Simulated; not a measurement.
**HgS (Cinnabar, P3_221): phonons and vibrational spectra**

How does HgS (Cinnabar, P3_221) vibrate, and is this structure a minimum?

Calculated with an electronic-structure code; DFT PBEsol, scalar-relativistic, plane waves, PAW; PAW set soft_1.

### Step 1. The structure

It takes space group P3_221 (No. 154, trigonal). Conventional cell: a = 4.145 Å, b = 4.145 Å, c = 9.496 Å, α = 90.00°, β = 90.00°, γ = 120.00°. Nearest to Hg lie 2 S at 2.37 Å. Nearest to S lie 2 Hg at 2.37 Å. Farther neighbours and most contacts between anions are not listed.

### Step 2. Bringing the structure to rest

Harmonic phonons are second derivatives at a point where the forces vanish, and they are wanted at zero stress, so atoms and cell are relaxed first.

input.yaml

```yaml
crystal:
  lattice:
    - [4.145, 0.0, 0.0]
    - [-2.0725, 3.5896752987, 0.0]
    - [0.0, 0.0, 9.496]
  atoms:
    - { symbol: Hg, position: [0.7198, 0.0, 0.6666666667] }
    - { symbol: Hg, position: [0.0, 0.7198, 0.3333333333] }
    - { symbol: Hg, position: [0.2802, 0.2802, 0.0] }
    - { symbol: S, position: [0.4889, 0.0, 0.1666666667] }
    - { symbol: S, position: [0.0, 0.4889, 0.8333333333] }
    - { symbol: S, position: [0.5111, 0.5111, 0.5] }
kpoints:
  mp_grid: { grid: [9, 9, 4] }
hamiltonian:
  xc: pbesol
  pseudopotentials: { kind: paw, paw: { folder: soft_1 }, xc_functional: pbe }
scf:
  occupations: { method: gaussian, width: 0.02 }
output:
  forces: true
  stress: true
  eigenvalues: true
relax:
  adjacent_minimum: "off"
  f_tol: 0.005
  max_steps: 80
  cell: { stress_tol: 0.05 }
```

On the command line:

```
> dft run input.yaml --threads 8 --pin off --max-ram 15360MiB --backend cpu --events-out ev --progress --plain --runs-dir out
```

Numbers of over 12 decimals in the logs are rounded to 6 here.

The program printed:

```text
Engine: dft, aarch64-unknown-linux-gnu
Pseudopotentials: kind: paw
Pseudopotential: Hg, paw, valence charge 20, recommended cutoff 420 eV (normal), soft_1/Hg.paw
Pseudopotential: S, paw, valence charge 6, recommended cutoff 420 eV (normal), soft_1/S.paw
Functional definition: PBEsol
  exchange = pbesol_x
  correlation = pbesol_c
Crystal: 6 atoms, lattice volume = 141.293 Å³
Basis set: ecut = 420 eV, 2683 PW (Γ), exchange–correlation on 60×60×128 points (8 copies of the dense FFT grid, shifted against one another)
Bands: 47, of which v1, the nominal top of the filled ones, is band 39 counted from 1 (38 counted from 0)
Symmetry: 6 space group operations
Space group: P3221 (ITA 154), of the structure as read, at distance tolerance 5.2e-5 Å
k-points: 43 of 324 (time reversal used)
Non-local potential: Hg, projectors of the file, l = 0: 3, l = 1: 2, l = 2: 2, l = 3: 1
Non-local potential: S, projectors of the file, l = 0: 2, l = 1: 2, l = 2: 1
PAW form: soft (Blöchl's): semilocal exchange-correlation on the pseudo side does not see the compensation charge
PAW frozen core: Hg, regenerated for the run's functional, and the local potential with it (the file was generated under x = pbe(κ = 0.804, μ = 0.219515), c = pbe(β = 0.066725))
PAW frozen core: S, regenerated for the run's functional, and the local potential with it (the file was generated under x = pbe(κ = 0.804, μ = 0.219515), c = pbe(β = 0.066725))
PAW one-centre angular grid: Hg, 590 points (default); XC on 64 Gauss nodes
PAW one-centre angular grid: S, 110 points (default); XC on 64 Gauss nodes
Initial density: superposition of atomic densities (chi_scale 0.1, normalization cell, long waves kept (reshape's long-wave potential 0.00 eV rms))
Initial wavefunctions: pseudopotential atomic-orbital guess
Functional: x = pbesol(κ = 0.804, μ = 0.123457), c = pbesol(β = 0.046)
SCF iter   1: F=—  HF=-43665.910998 eV  |F-HF|=—  |Δ(HF+E_count)|=         —  Δρ=2.85e-2  dr2=1.02e0  ethr=3.10e-3  ⟨swp⟩=8.1  Hψ=8827  notcnv=0
preconditioner: auto → Resta (q_TF=auto, 2.471 Å⁻¹)  ε∞=6.2  [insulator: Δε(μ)=1.532 eV  Ē_g=10.084 eV  σ=0.020 eV  W_gap=1.00  n_scr=36 (ndim 8)  ℏωp=23.0 eV  f_vac=0.010  D(μ)=0.00/eV (n_scr^D=0)  ε∞_Penn≈6.2]
SCF iter   2: F=—  HF=-43665.712923 eV  |F-HF|=—  |Δ(HF+E_count)|=   1.98e-1  Δρ=1.54e-2  dr2=2.51e-1  ethr=1.31e-3  ⟨swp⟩=2.0  Hψ=2575  notcnv=0  defer=136
SCF iter   3: F=—  HF=-43665.649958 eV  |F-HF|=—  |Δ(HF+E_count)|=   6.30e-2  Δρ=2.48e-3  dr2=7.82e-3  ethr=3.21e-4  ⟨swp⟩=2.8  Hψ=2688  notcnv=0  defer=136
SCF iter   4: F=—  HF=-43665.650193 eV  |F-HF|=—  |Δ(HF+E_count)|=   2.35e-4  Δρ=7.20e-4  dr2=5.93e-4  ethr=1.00e-5  ⟨swp⟩=2.2  Hψ=3732  notcnv=0  defer=138
SCF iter   5: F=—  HF=-43665.650262 eV  |F-HF|=—  |Δ(HF+E_count)|=   6.88e-5  Δρ=2.02e-4  dr2=4.62e-5  ethr=7.60e-7  ⟨swp⟩=2.3  Hψ=3311  notcnv=0  defer=138
[...]
SCF 6 converged in 5 iterations: F = -43665.658212 eV  dr2 = 7.12e-12
relax step   6: F+E_penalty+E_count = -43665.65821218 eV  Δ(F+E_penalty+E_count) = +3.440e-4 eV  max|allowed force component| = 1.082e-3 eV/Å  Δτ_max = 0.0000 Å  P = -0.004 GPa  Ω = 139.676 Å³  stress off target by 7.01e-3 GPa  SCF on the basis re-selected at this cell (its energy is not comparable with the rows above)  (5 SCF iters)
basis re-selected at this cell: Δ(F+E_penalty+E_count) = +3.440e-4 eV, ΔP = -0.001 GPa vs the last step (what re-selecting the basis moved, of the pressure what is left beyond the Pulay correction that the steps carried, after the strain that the cell walked since its last selection, with what the two solves' SCF thresholds leave and, on support functions, any second-order correction that the steps lacked; it is no m [...]
SCF converged after 5 iterations
Free energy (F): -43665.658212 eV
Harris-Foulkes:  -43665.658212 eV  (|F-HF|=2.91e-11)
Internal energy: -43665.658212 eV  (E = F + TS)
E sigma→0 (E₀):  -43665.658212 eV
Fermi energy:    9.611660 eV
--- Per-component energies (eV) ---
  E_band       = -1419.642459
  E_kinetic    = 2038.571689
  E_local      = -9649.732779  (includes V_loc(G=0)·N_el)
  E_nonlocal   = 363.873469
  E_hartree    = 4109.413431
  E_xc         = -888.329993
  E_vxc        = -991.494009  (∫ρ·V_xc dr)
  E_paw        = -31214.985242  (= ΣΔE_a)
  E_vpaw       = -1399.688979  (= ΣTr[D̂ρ^β])
  E_aug_tail   = 0.001307  (compensation charges beyond the density's cutoff)
  E_ewald      = -8425.642070
  E_core_change = 1.171977  (= ΣΔE_core)
  E_smearing   = -0.000000  (= −TS)
  E_closure    = 0.000000  (closes the sum)
  Σ components = -43665.658212   (vs F -43665.658212, Δ=0.00e0)
--- Forces (eV/Å), atoms counted from 1 ---
  atom   1  Hg    -0.00036322    -0.00000000     0.00000000
  atom   2  Hg     0.00018161    -0.00031456    -0.00000000
  atom   3  Hg     0.00018161     0.00031456     0.00000000
  atom   4  S     -0.00108211     0.00000000     0.00000000
  atom   5  S      0.00054106    -0.00093714     0.00000000
  atom   6  S      0.00054106     0.00093714    -0.00000000
  max |Σ_I F_I| component: 1.06e-16 eV/Å
--- Stress (GPa, compression-positive) ---
       -0.007014       0.000000      -0.000000
       -0.000000      -0.007014       0.000000
       -0.000000       0.000000       0.001428
  P = ⅓ Tr σ = -0.0042 GPa (-0.042 kbar)
--- Band table (eV; the first three rows and the last of 43) ---
  k-point 0: bands = [... 35 lower, 7.5716, 8.6324, 8.9610, 8.9610, 10.2286, 12.1474, 12.1474, 13.8092, ... 4 higher]
  k-point 1: bands = [... 35 lower, 7.6923, 8.7980, 8.9218, 8.9921, 10.4874, 11.8379, 11.9586, 13.6365, ... 4 higher]
  k-point 2: bands = [... 35 lower, 7.6493, 8.9058, 8.9612, 8.9612, 11.1465, 11.1465, 11.8097, 13.6360, ... 4 higher]
  k-point 42: bands = [... 35 lower, 6.9339, 6.9381, 6.9381, 8.4222, 11.5883, 12.2839, 12.2839, 13.8664, ... 4 higher]
--- Relaxed structure (5 steps of the walk, 5 accepted, 1 SCFs on fresh bases) ---
  F+E_penalty+E_count = -43665.65821218 eV   max|allowed force component| = 1.082e-3 eV/Å   (the final SCF, on the basis selected at the relaxed cell)
  cell:  # Å, volume = 139.6758 Å³
    - [4.140326, 0, -1.586094825939717e-18]
    - [-2.070163, 3.585627, 7.930474129698568e-19]
    - [-3.633668628973516e-18, 0, 9.408521]
  atoms:
    - { symbol: Hg, position: [0.710596, 0, 0.666667] }
    - { symbol: Hg, position: [1.1131484535561013e-16, 0.710596, 0.333333] }
    - { symbol: Hg, position: [0.289404, 0.289404, 0] }
    - { symbol: S, position: [0.499514, 0, 0.166667] }
    - { symbol: S, position: [5.624250846399405e-17, 0.499514, 0.833333] }
    - { symbol: S, position: [0.500486, 0.500486, 0.5] }
```

The job ended after 16 s (8 threads of Arm Neoverse V2, shared host; peak memory 0.68 GiB).

Relaxation path:

```csv
step,energy less that of the first step (eV),largest force component (eV/Å),pressure (GPa),volume (Å³)
1,0.0000,0.1673,0.47,141.29
2,-0.0060,0.0306,0.17,140.53
3,-0.0071,0.0179,-0.09,140.79
4,-0.0080,0.0112,-0.07,140.08
5,-0.0083,0.0011,0.00,139.68
6*,-0.0079,0.0011,0.00,139.68
```

Relaxation steps marked * repeat the geometry before them on a plane-wave basis chosen anew for their cell, so energy and pressure can jump there.

Forces are held to the 6 operations that the run works with; a distortion that breaks them can't arise in this run.

```csv
"conventional cell, symmetrised",before,after,change
a (Å),4.145,4.140,-0.1 %
b (Å),4.145,4.140,-0.1 %
c (Å),9.496,9.409,-0.9 %
volume (Å³/atom),23.55,23.28,-1.1 %
```

The atoms that moved most (Å, as changes of fractional coordinates times the final cell):

```csv
atom,dx,dy,dz,length
S5,-0.022,0.038,0.000,0.044
S6,-0.022,-0.038,0.000,0.044
S4,0.044,0.000,0.000,0.044
Hg1,-0.038,0.000,0.000,0.038
Hg3,0.019,0.033,0.000,0.038
Hg2,0.019,-0.033,0.000,0.038
```

The relaxed structure:

```xyz
6
Lattice="4.1403 0.0000 0.0000 -2.0702 3.5856 0.0000 0.0000 0.0000 9.4085" Properties=species:S:1:pos:R:3 pbc="T T T"
Hg    2.9421    0.0000    6.2723
Hg   -1.4710    2.5479    3.1362
Hg    0.5991    1.0377    0.0000
S     2.0682    0.0000    1.5681
S    -1.0341    1.7911    7.8404
S     1.0361    1.7946    4.7043
```

This step gave:

```
pressure           : -0.004200 GPa
gap on the k-mesh  : 1.235 eV
volume per atom    : 23.28 Å³
direct gap on mesh : 1.268 eV
```

In this step the volume went from 23.55 to 23.28 Å³/atom.

### Step 3. Tight relaxation

Phonons need a cell at rest on their own settings, so the relaxation is repeated with tight tolerances on forces and stress on the k mesh and occupations of the first response run.

input.yaml, the sections that differ from step 2:

```yaml
crystal:
  lattice:
    - [4.1403257605, 0.0, 0.0]
    - [-2.0701628802, 3.5856272885, 0.0]
    - [0.0, 0.0, 9.4085209308]
  atoms:
    - { symbol: Hg, position: [0.7105960424, 0.0, 0.6666666667] }
    - { symbol: Hg, position: [0.0, 0.7105960424, 0.3333333333] }
    - { symbol: Hg, position: [0.2894039576, 0.2894039576, 0.0] }
    - { symbol: S, position: [0.499514326, 0.0, 0.1666666667] }
    - { symbol: S, position: [0.0, 0.499514326, 0.8333333333] }
    - { symbol: S, position: [0.500485674, 0.500485674, 0.5] }
scf:
  occupations: { method: fixed }
relax:
  adjacent_minimum: "off"
  f_tol: 0.001
  max_steps: 60
  cell: { stress_tol: 0.01 }
# kpoints, hamiltonian, output: as in step 2
```

The program printed:

```text
[...]
Crystal: 6 atoms, lattice volume = 139.676 Å³
Basis set: ecut = 420 eV, 2683 PW (Γ), exchange–correlation on 60×60×128 points (8 copies of the dense FFT grid, shifted against one another)
Bands: 47, of which v1, the nominal top of the filled ones, is band 39 counted from 1 (38 counted from 0)
Symmetry: 6 space group operations
[...]
k-points: 43 of 324 (time reversal used)
[...]
- [4.140008, -2.8865095733217553e-11, 0]
    - [-2.070004, 3.585352, 0]
    - [0, 0, 9.409238]
  atoms:
    - { symbol: Hg, position: [0.710557, 0, 0.666667] }
    - { symbol: Hg, position: [-1.1102231202187291e-16, 0.710557, 0.333333] }
    - { symbol: Hg, position: [0.289443, 0.289443, 0] }
    - { symbol: S, position: [0.499498, 0, 0.166667] }
    - { symbol: S, position: [-2.7755599514022076e-17, 0.499498, 0.833333] }
    - { symbol: S, position: [0.500502, 0.500502, 0.500000] }
[key lines of the parts left out:]
SCF converged after 7 iterations
Free energy (F): -43665.658212 eV
Fermi energy:    8.995527 eV
P = ⅓ Tr σ = 0.0007 GPa (0.007 kbar)
```

It took 8.7 s on 8 threads; peak memory 0.66 GiB.

Little changed from the start: no atom moved by 0.005 Å and no cell edge by 0.1 %.

This step gave:

```
pressure           : 7.11e-4 GPa
gap on the k-mesh  : 1.234 eV
direct gap on mesh : 1.267 eV
```

The largest force component left is 0.13 meV/Å and the pressure is 0.001 GPa, within the tolerances set. The cell now holds 23.28 Å³/atom.

[end of part 1 of 2]

[Logs are printed without paths, hosts, clocks, repeated set-up lines and the standing remarks that a program may print on its own settings, such as how far it seeks lower states.]

[Hosts, paths, dates, database ids (printed as entryN), source tags and the programs' standing remarks are cut or masked in the printed files.]
